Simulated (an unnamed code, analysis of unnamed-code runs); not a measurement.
# LaNbO4 (C2/c): the host for defect calculations, part 2 of 3

Aim: the runs on the perfect crystal LaNbO4 (C2/c) that a defect calculation needs first.

unnamed code; plane-wave PAW DFT, LDA; single point of the host's primitive cell on a dense mesh (the session's first sound run).

So far: The structure; Primitive cell on a dense mesh; Self-consistent run.

## 4. Defect free supercell relaxed from its symmetric sites

This cell, the one that will hold the defects, is built from the relaxed host. Its coarser k-points can move the atoms a little, so it is relaxed from the symmetric sites, as the reference for the test of stability.

This step: plane-wave PAW DFT, LDA; relaxation of the defect-free supercell from its symmetric sites (unnamed code).

The input, pristine.symmetric/input.yaml:

```yaml
crystal:
  lattice:
    - [-3.2996859338, 11.2667531618, 3.8901159243]
    - [7.7159222144, 0.0, 7.91883773]
    - [7.157647041, 11.2667531618, 0.0693029407]
  atoms:
    - { symbol: La, position: [0.0592742028, 0.3453628986, 0.3092742028] }
    - { symbol: La, position: [0.0592742028, 0.3453628986, 0.8092742028] }
    - { symbol: La, position: [0.5592742028, 0.0953628986, 0.3092742028] }
    - { symbol: La, position: [0.5592742028, 0.0953628986, 0.8092742028] }
    - { symbol: La, position: [0.4407257972, 0.4046371014, 0.1907257972] }
    - { symbol: La, position: [0.4407257972, 0.4046371014, 0.6907257972] }
    - { symbol: La, position: [0.9407257972, 0.1546371014, 0.1907257972] }
    - { symbol: La, position: [0.9407257972, 0.1546371014, 0.6907257972] }
    - { symbol: Nb, position: [0.3259367333, 0.2120316334, 0.0759367333] }
    - { symbol: Nb, position: [0.3259367333, 0.2120316334, 0.5759367333] }
    - { symbol: Nb, position: [0.8259367333, 0.4620316334, 0.0759367333] }
    - { symbol: Nb, position: [0.8259367333, 0.4620316334, 0.5759367333] }
    - { symbol: Nb, position: [0.1740632667, 0.0379683666, 0.4240632667] }
    - { symbol: Nb, position: [0.1740632667, 0.0379683666, 0.9240632667] }
    - { symbol: Nb, position: [0.6740632667, 0.2879683666, 0.4240632667] }
    - { symbol: Nb, position: [0.6740632667, 0.2879683666, 0.9240632667] }
    - { symbol: O, position: [0.2517589787, 0.0251133602, 0.2177622969] }
    - { symbol: O, position: [0.2517589787, 0.0251133602, 0.7177622969] }
    - { symbol: O, position: [0.7517589787, 0.2751133602, 0.2177622969] }
    - { symbol: O, position: [0.7517589787, 0.2751133602, 0.7177622969] }
    - { symbol: O, position: [0.4677622969, 0.365126002, 0.0017589787] }
    - { symbol: O, position: [0.4677622969, 0.365126002, 0.5017589787] }
    - { symbol: O, position: [0.9677622969, 0.115126002, 0.0017589787] }
    - { symbol: O, position: [0.9677622969, 0.115126002, 0.5017589787] }
    - { symbol: O, position: [0.2482410213, 0.2248866398, 0.2822377031] }
    - { symbol: O, position: [0.2482410213, 0.2248866398, 0.7822377031] }
    - { symbol: O, position: [0.7482410213, 0.4748866398, 0.2822377031] }
    - { symbol: O, position: [0.7482410213, 0.4748866398, 0.7822377031] }
    - { symbol: O, position: [0.0322377031, 0.384873998, 0.4982410213] }
    - { symbol: O, position: [0.0322377031, 0.384873998, 0.9982410213] }
[... 60 atom lines left out ...]
    - { symbol: O, position: [0.6091219944, 0.7764319237, 0.0964365192] }
    - { symbol: O, position: [0.6091219944, 0.7764319237, 0.5964365192] }
    - { symbol: O, position: [0.3464365192, 0.9957888194, 0.3591219944] }
    - { symbol: O, position: [0.3464365192, 0.9957888194, 0.8591219944] }
    - { symbol: O, position: [0.8464365192, 0.7457888194, 0.3591219944] }
    - { symbol: O, position: [0.8464365192, 0.7457888194, 0.8591219944] }
basis:
  ecutwfc: 420
  xc_grid: 2
hamiltonian:
  xc: lda
kpoints:
  mp_grid: { grid: [1, 1, 1] }
scf:
  occupations: { method: fermi_dirac, width: 0.01 }
  max_iter: 80
output:
  forces: true
relax:
  f_tol: 0.01
  max_steps: 60
  escape_saddle: false
checkpoint:
  write: "../pristine.symmetric.run"
  compress: false
  write_wavefunctions: false
  write_every: 100000
```

The run is started by

```bash
$ dft run input.yaml --threads 4 --pin off --max-ram 15073MiB --backend cpu --events-out ev --progress --plain --runs-dir out
```

Numbers of over 12 decimals in the logs are rounded to 6 here.

The log of the run:

```text
[... repeated set-up lines and file paths are left out, and long positions are rounded to six places ...]
[...]
Crystal: 96 atoms, lattice volume = 1265.155 Å³
Basis set: ecut = 420 eV, 24725 PW (Γ), exchange–correlation on 180×150×180 points (8 copies of the dense FFT grid, shifted against one another)
Bands: 480, of which v1, the nominal top of the filled ones, is band 384 counted from 1 (383 counted from 0)
Symmetry: 16 space group operations
[...]
k-points: 1
[...]
SCF iter   1: F=—  HF=-203984.870565 eV  |F-HF|=—  |Δ(HF+E_count)|=         —  Δρ=1.76e-2  dr2=3.59e0  ethr=1.77e-3  ⟨swp⟩=7.0  Hψ=1797  notcnv=0  defer=56
[...]
SCF iter   8: F=-203984.052216 eV  HF=-203984.052216 eV  |F-HF|=1.50e-8  |Δ(HF+E_count)|=   1.22e-6  Δρ=3.35e-6  dr2=1.79e-7  ethr=3.26e-10  ⟨swp⟩=4.0  Hψ=1253  notcnv=0
SCF 1 converged in 8 iterations: F = -203984.052216 eV  dr2 = 1.79e-7
[...]
relax step   1: F+E_penalty+E_count = -203984.05221556 eV  Δ(F+E_penalty+E_count) = +0.000e0 eV  max|allowed force component| = 1.659e-2 eV/Å  Δτ_max = 0.0000 Å  (8 SCF iters, dr2 threshold 2.50e-6 eV, accepted)
[... the SCF cycles and remarks between the steps are left out from here to the last step ...]
relax step   2: F+E_penalty+E_count = -203984.05258633 eV  Δ(F+E_penalty+E_count) = -3.708e-4 eV  max|allowed force component| = 1.108e-2 eV/Å  Δτ_max = 0.0028 Å  (6 SCF iters, accepted)
SCF iter   1: F=—  HF=-203984.050973 eV  |F-HF|=—  |Δ(HF+E_count)|=         —  Δρ=1.07e-4  dr2=1.65e-4  ethr=2.14e-7  ⟨swp⟩=2.0  Hψ=848  notcnv=0  defer=90
[...]
SCF iter   6: F=-203984.052941 eV  HF=-203984.052941 eV  |F-HF|=5.53e-10  |Δ(HF+E_count)|=   2.07e-8  Δρ=5.99e-7  dr2=4.64e-9  ethr=1.30e-11  ⟨swp⟩=3.0  Hψ=1252  notcnv=0
SCF 3 converged in 6 iterations: F = -203984.052941 eV  dr2 = 4.64e-9
relax step   3: F+E_penalty+E_count = -203984.05294136 eV  Δ(F+E_penalty+E_count) = -3.550e-4 eV  max|allowed force component| = 4.167e-3 eV/Å  Δτ_max = 0.0011 Å  (6 SCF iters, accepted)
SCF converged after 6 iterations
Free energy (F): -203984.052941 eV
[...]
Internal energy: -203984.052941 eV  (E = F + TS)
E sigma→0 (E₀):  -203984.052941 eV
Fermi energy:    11.150129 eV
[...]
--- Forces (eV/Å), atoms counted from 1 ---
  atom   1  La     0.00010941     0.00159220     0.00052427
  atom   2  La     0.00010941     0.00159220     0.00052427
  atom   3  La     0.00010941     0.00159220     0.00052427
  atom   4  La     0.00010941     0.00159220     0.00052427
  atom   5  La    -0.00010941    -0.00159220    -0.00052427
  atom   6  La    -0.00010941    -0.00159220    -0.00052427
  atom   7  La    -0.00010941    -0.00159220    -0.00052427
  atom   8  La    -0.00010941    -0.00159220    -0.00052427
  atom   9  Nb    -0.00248455    -0.00330333    -0.00304570
  atom  10  Nb    -0.00248455    -0.00330333    -0.00304570
  atom  11  Nb    -0.00248455    -0.00330333    -0.00304570
  atom  12  Nb    -0.00248455    -0.00330333    -0.00304570
  atom  13  Nb     0.00248455     0.00330333     0.00304570
  atom  14  Nb     0.00248455     0.00330333     0.00304570
  atom  15  Nb     0.00248455     0.00330333     0.00304570
  atom  16  Nb     0.00248455     0.00330333     0.00304570
  atom  17  O     -0.00253668    -0.00416705     0.00225159
  atom  18  O     -0.00253668    -0.00416705     0.00225159
  atom  19  O     -0.00253668    -0.00416705     0.00225159
  atom  20  O     -0.00253668    -0.00416705     0.00225159
  atom  21  O      0.00124598    -0.00152708     0.00052456
  atom  22  O      0.00124598    -0.00152708     0.00052456
  atom  23  O      0.00124598    -0.00152708     0.00052456
  atom  24  O      0.00124598    -0.00152708     0.00052456
  atom  25  O      0.00253668     0.00416705    -0.00225159
  atom  26  O      0.00253668     0.00416705    -0.00225159
  atom  27  O      0.00253668     0.00416705    -0.00225159
  atom  28  O      0.00253668     0.00416705    -0.00225159
  atom  29  O     -0.00124598     0.00152708    -0.00052456
  atom  30  O     -0.00124598     0.00152708    -0.00052456
  atom  31  O     -0.00124598     0.00152708    -0.00052456
  atom  32  O     -0.00124598     0.00152708    -0.00052456
  atom  33  O      0.00178315     0.00136277    -0.00182859
  atom  34  O      0.00178315     0.00136277    -0.00182859
  atom  35  O      0.00178315     0.00136277    -0.00182859
  atom  36  O      0.00178315     0.00136277    -0.00182859
  atom  37  O     -0.00057556     0.00122163     0.00228855
  atom  38  O     -0.00057556     0.00122163     0.00228855
  atom  39  O     -0.00057556     0.00122163     0.00228855
  atom  40  O     -0.00057556     0.00122163     0.00228855
[...]
atom  85  O     -0.00057556     0.00122163     0.00228855
  atom  86  O     -0.00057556     0.00122163     0.00228855
  atom  87  O     -0.00057556     0.00122163     0.00228855
  atom  88  O     -0.00057556     0.00122163     0.00228855
  atom  89  O     -0.00178315    -0.00136277     0.00182859
  atom  90  O     -0.00178315    -0.00136277     0.00182859
  atom  91  O     -0.00178315    -0.00136277     0.00182859
  atom  92  O     -0.00178315    -0.00136277     0.00182859
  atom  93  O      0.00057556    -0.00122163    -0.00228855
  atom  94  O      0.00057556    -0.00122163    -0.00228855
  atom  95  O      0.00057556    -0.00122163    -0.00228855
  atom  96  O      0.00057556    -0.00122163    -0.00228855
  max |Σ_I F_I| component: 1.13e-17 eV/Å
--- Relaxed structure (3 steps of the walk, 3 accepted, 0 SCFs on fresh bases) ---
  F+E_penalty+E_count = -203984.05294136 eV   max|allowed force component| = 4.167e-3 eV/Å
  atoms:
    - { symbol: La, position: [0.059329, 0.345325, 0.309316] }
    - { symbol: La, position: [0.059329, 0.345325, 0.809316] }
    - { symbol: La, position: [0.559329, 0.095325, 0.309316] }
    - { symbol: La, position: [0.559329, 0.095325, 0.809316] }
    - { symbol: La, position: [0.440671, 0.404675, 0.190684] }
    - { symbol: La, position: [0.440671, 0.404675, 0.690684] }
    - { symbol: La, position: [0.940671, 0.154675, 0.190684] }
    - { symbol: La, position: [0.940671, 0.154675, 0.690684] }
    - { symbol: Nb, position: [0.325944, 0.212040, 0.075875] }
    - { symbol: Nb, position: [0.325944, 0.212040, 0.575875] }
    - { symbol: Nb, position: [0.825944, 0.462040, 0.075875] }
    - { symbol: Nb, position: [0.825944, 0.462040, 0.575875] }
    - { symbol: Nb, position: [0.174056, 0.037960, 0.424125] }
    - { symbol: Nb, position: [0.174056, 0.037960, 0.924125] }
    - { symbol: Nb, position: [0.674056, 0.287960, 0.424125] }
    - { symbol: Nb, position: [0.674056, 0.287960, 0.924125] }
    - { symbol: O, position: [0.251740, 0.025164, 0.217735] }
    - { symbol: O, position: [0.251740, 0.025164, 0.717735] }
    - { symbol: O, position: [0.751740, 0.275164, 0.217735] }
    - { symbol: O, position: [0.751740, 0.275164, 0.717735] }
    - { symbol: O, position: [0.467751, 0.365103, 0.001791] }
    - { symbol: O, position: [0.467751, 0.365103, 0.501791] }
    - { symbol: O, position: [0.967751, 0.115103, 0.001791] }
    - { symbol: O, position: [0.967751, 0.115103, 0.501791] }
    - { symbol: O, position: [0.248260, 0.224836, 0.282265] }
    - { symbol: O, position: [0.248260, 0.224836, 0.782265] }
    - { symbol: O, position: [0.748260, 0.474836, 0.282265] }
    - { symbol: O, position: [0.748260, 0.474836, 0.782265] }
    - { symbol: O, position: [0.032249, 0.384897, 0.498209] }
    - { symbol: O, position: [0.032249, 0.384897, 0.998209] }
    - { symbol: O, position: [0.532249, 0.134897, 0.498209] }
    - { symbol: O, position: [0.532249, 0.134897, 0.998209] }
    - { symbol: O, position: [0.391026, 0.223503, 0.403494] }
    - { symbol: O, position: [0.391026, 0.223503, 0.903494] }
    - { symbol: O, position: [0.891026, 0.473503, 0.403494] }
    - { symbol: O, position: [0.891026, 0.473503, 0.903494] }
    - { symbol: O, position: [0.153526, 0.254174, 0.141045] }
    - { symbol: O, position: [0.153526, 0.254174, 0.641045] }
    - { symbol: O, position: [0.653526, 0.004174, 0.141045] }
    - { symbol: O, position: [0.653526, 0.004174, 0.641045] }
    - { symbol: O, position: [0.108974, 0.026497, 0.096506] }
    - { symbol: O, position: [0.108974, 0.026497, 0.596506] }
    - { symbol: O, position: [0.608974, 0.276497, 0.096506] }
    - { symbol: O, position: [0.608974, 0.276497, 0.596506] }
    - { symbol: O, position: [0.346474, 0.495826, 0.358955] }
    - { symbol: O, position: [0.346474, 0.495826, 0.858955] }
    - { symbol: O, position: [0.846474, 0.245826, 0.358955] }
    - { symbol: O, position: [0.846474, 0.245826, 0.858955] }
    - { symbol: La, position: [0.059329, 0.845325, 0.309316] }
    - { symbol: La, position: [0.059329, 0.845325, 0.809316] }
    - { symbol: La, position: [0.559329, 0.595325, 0.309316] }
    - { symbol: La, position: [0.559329, 0.595325, 0.809316] }
    - { symbol: La, position: [0.440671, 0.904675, 0.190684] }
    - { symbol: La, position: [0.440671, 0.904675, 0.690684] }
    - { symbol: La, position: [0.940671, 0.654675, 0.190684] }
    - { symbol: La, position: [0.940671, 0.654675, 0.690684] }
    - { symbol: Nb, position: [0.325944, 0.712040, 0.075875] }
    - { symbol: Nb, position: [0.325944, 0.712040, 0.575875] }
    - { symbol: Nb, position: [0.825944, 0.962040, 0.075875] }
    - { symbol: Nb, position: [0.825944, 0.962040, 0.575875] }
    - { symbol: Nb, position: [0.174056, 0.537960, 0.424125] }
    - { symbol: Nb, position: [0.174056, 0.537960, 0.924125] }
    - { symbol: Nb, position: [0.674056, 0.787960, 0.424125] }
    - { symbol: Nb, position: [0.674056, 0.787960, 0.924125] }
    - { symbol: O, position: [0.251740, 0.525164, 0.217735] }
    - { symbol: O, position: [0.251740, 0.525164, 0.717735] }
    - { symbol: O, position: [0.751740, 0.775164, 0.217735] }
    - { symbol: O, position: [0.751740, 0.775164, 0.717735] }
    - { symbol: O, position: [0.467751, 0.865103, 0.001791] }
    - { symbol: O, position: [0.467751, 0.865103, 0.501791] }
    - { symbol: O, position: [0.967751, 0.615103, 0.001791] }
    - { symbol: O, position: [0.967751, 0.615103, 0.501791] }
[...]
- { symbol: O, position: [0.153526, 0.754174, 0.141045] }
    - { symbol: O, position: [0.153526, 0.754174, 0.641045] }
    - { symbol: O, position: [0.653526, 0.504174, 0.141045] }
    - { symbol: O, position: [0.653526, 0.504174, 0.641045] }
    - { symbol: O, position: [0.108974, 0.526497, 0.096506] }
    - { symbol: O, position: [0.108974, 0.526497, 0.596506] }
    - { symbol: O, position: [0.608974, 0.776497, 0.096506] }
    - { symbol: O, position: [0.608974, 0.776497, 0.596506] }
    - { symbol: O, position: [0.346474, 0.995826, 0.358955] }
    - { symbol: O, position: [0.346474, 0.995826, 0.858955] }
    - { symbol: O, position: [0.846474, 0.745826, 0.358955] }
    - { symbol: O, position: [0.846474, 0.745826, 0.858955] }
```

Wall time 43 s (4 threads of Arm Neoverse V1, shared host); peak memory 1.9 GiB.

No atom moved by 0.005 Å in the relaxation.

[end of part 2 of 3]

[Logs are printed without paths, hosts, clocks, repeated set-up lines and the standing remarks that a program may print on its own settings, such as how far it seeks lower states.]

[Hosts, paths, dates, database ids (printed as entryN), source tags and the programs' standing remarks are cut or masked in the printed files.]

[Runs of the host that timed out are not shown.]

[For some hosts the program warned that the k-mesh of the response run may be too coarse for force constants and the static dielectric constant; such warnings are not always shown.]
